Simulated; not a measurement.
# V_O in CaO (Fm-3m), charge +1, part 2 of 2

Wanted: the geometry of V_O at charge +1 in CaO (Fm-3m), and the states that it brings. We take a cell of 54 host atoms with 1 O taken out.

Plane-wave PAW DFT, r2SCAN; relaxation and single points of a defect supercell at fixed charge in a uniform background.

So far: The starting structure; Geometry, r2SCAN.

## 3. Levels and charges at this geometry

Level of this step: plane-wave PAW DFT, r2SCAN; single point of a charged defect supercell on the structure relaxed with r2SCAN; PAW set soft_1.

The relaxed structure is kept and the sampling changed to a 2×2×2 shifted mesh. This run also reports how far each state near the gap is spread, and the spin density at the nuclei.

The sampling is now a 2×2×2 shifted mesh.

Contents of qp1_M1.point/input.yaml:

```yaml
crystal:
  checkpoint: "../qp1_M1.relax.run"
  host: checkpoint
total_charge: 1
basis:
  ecutwfc: 500
  xc_grid: 2
hamiltonian:
  xc: r2scan
  pseudopotentials: { kind: paw, paw: { folder: soft_1 } }
kpoints:
  mp_grid: { grid: [2, 2, 2], shift: [0.5, 0.5, 0.5] }
magnetization:
  spin_polarized: true
  initial_magnetization: 1
  spin_locking: { lock_magnetization: hard }
scf:
  occupations: { method: fermi_dirac, width: 0.01 }
  max_iter: 60
output:
  forces: true
  eigenvalues: true
  charged_corrections:
    epsilon: 3.85
    static_epsilon: 16.67
    defect_position: [0.5, 0.5, 0.5]
  eigenstates: { localisation: true }
  populations: true
  efg: {}
  band_densities: [{ bands: [v1, v1] }, { bands: [c1, c1] }]
  write_density: true
  write_potential: true
  volumetric_format: npy
checkpoint:
  read: "../qp1_M1.relax.run"
  write: "../qp1_M1.point.run"
  compress: false
  write_wavefunctions: false
  write_every: 100000
```

Command:

```
$ dft run input.yaml --threads 4 --pin off --max-ram 15073MiB --backend cpu --events-out ev --progress --plain --runs-dir out
```

Numbers of over 12 decimals in the logs are rounded to 6 here.

What it wrote:

```text
[...]
crystal.checkpoint: the structure is that of <dir>, a `relax` run, at its step 4: its result, under r2scan at a charge of 1 e; 53 atoms read, 0 with a starting moment; crystal.structure_sha256 for this input is
[...]
Crystal: 53 atoms, lattice volume = 711.349 Å³
Basis set: ecut = 500 eV, 18149 PW (Γ), exchange–correlation on 150×150×150 points (8 copies of the dense FFT grid, shifted against one another)
Bands: 266, of which v1, the nominal top of the filled ones, is band 213 counted from 1 (212 counted from 0)
Symmetry: 1 space group operations
[...]
k-points: 4 of 8 (time reversal used)
[...]
Stability of the state it starts from, as read at its close in the collinear treatment: not read, because the mixer in use, unlike msr1, does not test its closes by its own steps (another_mixer); its run was given moments
Starting moments: Σ|m| = 1 μB on 53 of 53 sites; this step starts from the density that it was given
[...]
SCF iter   8: F=-64077.836803 eV  HF=-64077.836803 eV  |F-HF|=2.38e-9  |Δ(HF+E_count)|=   5.34e-9  Δρ=7.88e-7 (↑7.18e-7 ↓7.88e-7)  dr2=1.18e-8  dr2_τ=2.82e-10  dr2_m=2.17e-10  M=1.000 μB ∫|m|=1.031 μB  ethr=1.11e-11  ⟨swp⟩=7.0  Hψ=10060  notcnv=0
SCF 1 converged in 8 iterations: F = -64077.836803 eV  dr2 = 1.18e-8
[...]
this state was not tested for a lower state beside it, because the mixer in use, unlike msr1, does not test its closes by its own steps (another_mixer; see scf.mixing.algorithm and scf.lower_state_search)
SCF converged after 8 iterations
Magnetization: 1.0000 μB (213.0000 up, 212.0000 down)
Absolute magnetization: 1.0332 μB (∫|ρ↑−ρ↓|, with the PAW one-centre terms)
[...]
Per-site moments (μB) at R_I (Å): [(0.00120656, 0.973098), (0.000108593, 0.972485), (0.00029132, 0.972485), [... 50 left out ...]
Free energy (F): -64077.836803 eV
[...]
Internal energy: -64077.836803 eV  (E = F + TS)
E sigma→0 (E₀):  -64077.836803 eV
Fermi energy:    10.569718 (↑ 11.010827, ↓ 9.580104) eV
[...]
--- Forces (eV/Å), atoms counted from 1 ---
  atom   1  Ca    -0.00186787     0.00281411     0.00234397
  atom   2  O      0.00099702     0.00092810     0.00482343
  [... 7 atoms left out ...]
  atom  10  O     -0.00079059     0.00158422    -0.00529736
  [... 5 atoms left out ...]
  atom  16  O     -0.00067516     0.00254395     0.00590352
  [... 5 atoms left out ...]
  atom  22  O      0.00045691    -0.00165407    -0.00095922
  [... 3 atoms left out ...]
  atom  26  O      0.00180577    -0.00334338     0.00210548
  [... 1 atom left out ...]
  atom  28  Ca     0.00106771     0.01130756     0.02144487
  [... 3 atoms left out ...]
  atom  32  Ca     0.00380454     0.02456620     0.00501541
  [... 1 atom left out ...]
  atom  34  Ca    -0.02560238     0.00146821    -0.00338305
  [... 9 atoms left out ...]
  atom  44  Ca     0.02655832     0.00880905     0.00046472
  [... 1 atom left out ...]
  atom  46  Ca    -0.00438165    -0.02371050    -0.00870551
  [... 3 atoms left out ...]
  atom  50  Ca    -0.00054944    -0.00206388    -0.02725441
  [... 3 atoms left out ...]
  max |Σ_I F_I| component: 7.78e-2 eV/Å
--- PAW observables at the nuclei: V_zz in 10²¹ V/m², potentials from the cell's mean, atoms counted from 1 ---
  [... 18 lines on atoms farther from the defect left out ...]
  atom  10  O  V_zz =    +0.537815   η = 0.3259   by run symmetry: allowed
            electrostatic potential = -625.270397 V   contact ρ = 2155.092401 e/Å³   contact ρ_s (e/Å³): all electrons +0.032772, valence +0.040740
  [... 10 lines on atoms farther from the defect left out ...]
  atom  16  O  V_zz =    +0.543225   η = 0.3636   by run symmetry: allowed
[...]
atom  22  O  V_zz =    +0.542782   η = 0.3512   by run symmetry: allowed
[...]
atom  26  O  V_zz =    +0.541239   η = 0.3456   by run symmetry: allowed
[...]
atom  28  Ca V_zz =    +3.630255   η = 0.0021   by run symmetry: allowed
[...]
atom  32  Ca V_zz =    +3.628211   η = 0.0077   by run symmetry: allowed
[...]
atom  34  Ca V_zz =    +3.625838   η = 0.0058   by run symmetry: allowed
[...]
atom  44  Ca V_zz =    +3.626825   η = 0.0043   by run symmetry: allowed
[...]
atom  46  Ca V_zz =    +3.636130   η = 0.0008   by run symmetry: allowed
[...]
atom  50  Ca V_zz =    +3.623641   η = 0.0042   by run symmetry: allowed
[...]
--- Charged-cell corrections in eV (Makov–Payne, q = +1.000 e, ε = 3.850 of the electrons, 16.670 with the ions) ---
[...]
E_corr1          = +0.605071  (monopole, q²α_M/2εL)
  F Makov-Payne    = n/a  (the rows are of the electrons' constant alone; dft place-levels tells what screens the charge)
[...]
--- Band table (eV; the first three rows and the last of 8) ---
[...]
[... further k-points left out ...]
--- Löwdin populations: 53 sites ---
  site symbol       q [e]    m [muB]
     0     Ca      8.3246     0.0011
     1      O      7.3688     0.0001
  [... 7 atoms left out ...]
     9      O      7.3708     0.0075
  [... 5 atoms left out ...]
    15      O      7.3708     0.0075
  [... 5 atoms left out ...]
    21      O      7.3708     0.0075
  [... 3 atoms left out ...]
    25      O      7.3708     0.0075
  [... 1 atom left out ...]
    27     Ca      8.3889     0.0815
  [... 3 atoms left out ...]
    31     Ca      8.3888     0.0814
  [... 1 atom left out ...]
    33     Ca      8.3888     0.0813
  [... 9 atoms left out ...]
    43     Ca      8.3888     0.0813
  [... 1 atom left out ...]
    45     Ca      8.3888     0.0814
  [... 3 atoms left out ...]
    49     Ca      8.3888     0.0813
  [... 3 atoms left out ...]
  spilling = 0.019151 (of n_electrons = 425.000000)
--- Band densities, each state counted as filled ---
  window                                       electrons  max residual (eV)  cut levels
  bands: [v1, v1]                    1.000000 + 1.000000             2.1e-4           0
  bands: [c1, c1]                    1.000000 + 1.000000             2.6e-4           1
```

Elapsed: 4 min, on 4 threads of Arm Neoverse V2, shared host; peak memory 5 GiB.

In the SCF lines HF is the Harris–Foulkes energy and dr2 the Hartree energy of the density residual, in eV; the loop may stop once dr2 is under the threshold and the program's other checks hold. Hψ counts applications of the Hamiltonian.

Under r2SCAN at a 2×2×2 shifted mesh the largest force component on this structure is 0.03 eV/Å.

From eigenstates.tsv, first k-point; energies on the run's zero. The participation number counts the atoms that a state is spread over, of 53; bands count from 0.

```tsv
spin	band	energy (eV)	occupation	participation	largest share on	share
down	206	7.503	1.00	20.1	O2	0.09
down	207	7.503	1.00	20.1	O2	0.09
down	208	7.509	1.00	20.2	O47	0.07
down	209	7.614	1.00	24.1	O2	0.06
down	210	7.753	1.00	24.4	O47	0.06
down	211	7.753	1.00	24.4	O35	0.06
down	212	11.400	0.00	8.9	Ca28	0.14
down	213	12.556	0.00	45.4	Ca30	0.03
down	214	12.556	0.00	45.4	Ca23	0.03
down	215	12.562	0.00	44.0	Ca1	0.04
down	216	13.040	0.00	44.4	Ca11	0.03
up	207	7.498	1.00	19.9	O2	0.09
up	208	7.506	1.00	20.0	O47	0.08
up	209	7.605	1.00	23.6	O2	0.06
up	210	7.748	1.00	24.2	O47	0.06
up	211	7.748	1.00	24.2	O35	0.06
up	212	9.674	1.00	8.8	Ca28	0.14
up	213	12.536	0.00	42.2	Ca28	0.04
up	214	12.547	0.00	45.2	Ca32	0.03
up	215	12.548	0.00	45.2	Ca23	0.03
up	216	13.025	0.00	44.0	Ca28	0.03
up	217	13.025	0.00	44.0	Ca28	0.03
```

Under r2SCAN at the first k-point of a 2×2×2 shifted mesh, the highest filled state is spin up, spread over 9 of 53 atoms, and the lowest empty one, 1.73 eV above it, is spin down, spread over 9 of 53 atoms.

Löwdin populations of the atoms near the centre, and their excess over far atoms of the same element, which can also hold differences between inequivalent host sites (the log counts sites from 0):

```tsv
atom	distance from the centre (Å)	electrons	excess
Ca32	2.45	8.389	0.060
Ca28	2.45	8.389	0.060
Ca44	2.46	8.389	0.060
Ca34	2.46	8.389	0.060
Ca50	2.46	8.389	0.060
Ca46	2.47	8.389	0.060
O10	3.30	7.371	0.003
O26	3.31	7.371	0.003
```

The atoms' spheres hold 0.21 of the 1 μB, none over 0.02 μB.

Contact couplings A = (2/3) μ0 ge μB gN μN ρs / (2S h), for each element's most abundant magnetic isotope:

```tsv
atom	isotope	distance from the centre (Å)	contact spin density (e/Å³)	A (MHz)
Ca28	43Ca	2.45	0.655	-29.2
Ca46	43Ca	2.47	0.653	-29.2
Ca32	43Ca	2.45	0.653	-29.1
Ca34	43Ca	2.46	0.653	-29.1
Ca44	43Ca	2.46	0.653	-29.1
Ca50	43Ca	2.46	0.653	-29.1
O24	17O	3.32	0.0329	-3.0
O43	17O	3.32	0.0329	-3.0
O31	17O	3.31	0.0329	-3.0
O33	17O	3.32	0.0329	-3.0
```

Spin density in the ac plane at fractional y = 0.500, through the centre, with atoms of O within 0.45 Å of it.

Ten even steps from '0' (0.000 e/Å³) to '9' (0.088 e/Å³), each cell a mean:
```
0000000000000000000000000000
0000000000000000000000000000
0000000000000000000000000000
0000000000000000000000000000
0000010000000010000000000000
0000000000000000000000000000
0000000000000000000000000000
0000000001122100000000000000
0000000001344431000000000000
0000000002467764200000000000
0000000002468987420000000000
0000010001368999742000100000
0000000000247899853100000000
0000000000024678753100000000
0000000000002355543100000000
0000000000000123322100000000
0000000000000000110000000000
0000000000000000000000000000
0000000000000000000000100000
0000000000000010000000110000
0000000000000000000000000000
0000000000000000000000000000
0000000000000000000000000000
0000000000000000000000000000
```
Columns run along a (10.0 Å), rows up along c (10.0 Å). Atoms in or near the plane, at fractional coordinates: O at (0.17, 0.17), O at (0.17, 0.50), O at (0.17, 0.83), O at (0.50, 0.17), O at (0.50, 0.83), O at (0.83, 0.17), O at (0.83, 0.50), O at (0.83, 0.83).

Valence density in the ac plane at fractional y = 0.500, through the centre, with atoms of O within 0.45 Å of it. It is the smooth field of the valence electrons, not physical close to the nuclei.

Ten steps, logarithmic in the rise over the least value, from '0' (0.1 e/Å³) to '9' (7.1 e/Å³), each cell a mean:
```
0122100000112110000112210000
1245431000234432000134543100
1257874200247875200136886310
0258997410147998520136898631
0136898520025898631014799741
0013576531002567531001466642
0001233321000133321000123321
0000001110000001110000001110
0122110000000000000112210000
1245531000000000000134542100
1257874200000000000146886310
0258997410000000000136998630
0136898520000000000014799741
0013566531000000000002466642
0000233321000000000000123321
0000001110000000000000001110
0122110000122210000112210000
1245531000235542100134543100
1357874200247875310146886310
0258997410147998520136998631
0136898520025798631014799741
0013566421002466531001366542
0001233321000123321000123321
0000001100000001110000001110
```
Columns run along a (10.0 Å), rows up along c (10.0 Å). Atoms in or near the plane, at fractional coordinates: O at (0.17, 0.17), O at (0.17, 0.50), O at (0.17, 0.83), O at (0.50, 0.17), O at (0.50, 0.83), O at (0.83, 0.17), O at (0.83, 0.50), O at (0.83, 0.83).

Electrostatic potential energy in the ac plane at fractional y = 0.500, through the centre, with atoms of O within 0.45 Å of it. With pseudopotentials it is smooth inside the atoms' cores, unlike the true potential.

Ten even steps from '0' (-28 eV) to '9' (12 eV), each cell a mean:
```
9999999999999999999999999999
9999999999999999999999899999
9983259999994248999996227999
9982004999994002999997001799
9997101899998201699999500499
9999855999999865899999975799
9999999999999999999999999999
9999999999999999999999999999
9999999999999999999999999999
9999999999999999999999899999
9983259999999999999996237999
9993004999999999999996001799
9997201899999999999999400499
9999856999999999999999975799
9999999999999999999999999999
9999999999999999999999999999
9999999999999999999999999999
9998999999999899999999899999
9983259999994138999996126999
9982005999994002899997001799
9997102899998301699999500499
9999856999999976899999976799
9999999999999999999999999999
9999999999999999999999999999
```
Columns run along a (10.0 Å; values clipped at the 3rd and 97th percentile), rows up along c (10.0 Å). Atoms in or near the plane, at fractional coordinates: O at (0.17, 0.17), O at (0.17, 0.50), O at (0.17, 0.83), O at (0.50, 0.17), O at (0.50, 0.83), O at (0.83, 0.17), O at (0.83, 0.50), O at (0.83, 0.83).

From the caveats of place-levels on the r2SCAN run of this state at a 2×2×2 shifted mesh, each cut to its opening words:

- charge +1 (1 μB): its alignment with the host at atomic sites is doubtful: the cell is too small to show whether the defect's potential has decayed: take a larger one
- charge +1 (1 μB): flagged: stability check not made

## 4. What came out

```json
{"charge": "+1", "total moment": "1.00 μB, locked in the input", "energy gained in the first finished relaxation of this state as set up": "1.07 eV, from the randomly displaced start", "largest displacement from the ideal sites": "0.10 Å", "atoms nearest to the centre": "Ca 2.45, Ca 2.45, Ca 2.46, Ca 2.46, Ca 2.46, Ca 2.47 Å", "correction by place-levels, image charge and alignment (r2SCAN)": "0.05 eV", "highest filled state at the first k-point": "spin up, spread over 9 of 53 atoms", "lowest empty state at the first k-point": "1.73 eV above it, spin down, spread over 9 of 53 atoms", "largest contact hyperfine coupling": "-29 MHz (43Ca, Ca28)"}
```

**Reading.** At charge +1 the cell relaxes by 1.07 eV from its start (a figure that depends in part on that start) in its first finished relaxation; after the last one (r2SCAN) atoms stand up to 0.10 Å from the ideal sites; at the first k-point the highest filled state is spread over 9 of 53 atoms and the lowest empty one lies 1.73 eV above it. place-levels (r2SCAN) holds charge +1 at 1 μB, and puts (+2/+1) at 1.50 eV and (+1/0) at 3.34 eV above the valence top, with a gap of 4.18 eV. The energy fell by 1.074 eV from the randomly displaced start; against the sites as typed, Ca34 ends farthest off, by 0.10 Å, once the mean shift is taken out. Against a neutral run at the same places, place-levels reads the difference in charge as narrow (0.65 Å where it is widest against the cell, wide from 1.42 Å); the carrier so read can be that of either run. Keep in mind: r2SCAN makes the gap too small and tends to spread out bound carriers.

[Logs are printed without paths, hosts, clocks, repeated set-up lines and the standing remarks that a program may print on its own settings, such as how far it seeks lower states.]

[Hosts, paths, dates, database ids (printed as entryN), source tags and the programs' standing remarks are cut or masked in the printed files.]

[A defect's name tells the site on which it was built; relaxed atoms can leave that site.]

[For some hosts the program warned that the k-mesh of the response run may be too coarse for force constants and the static dielectric constant; such warnings are not shown here.]
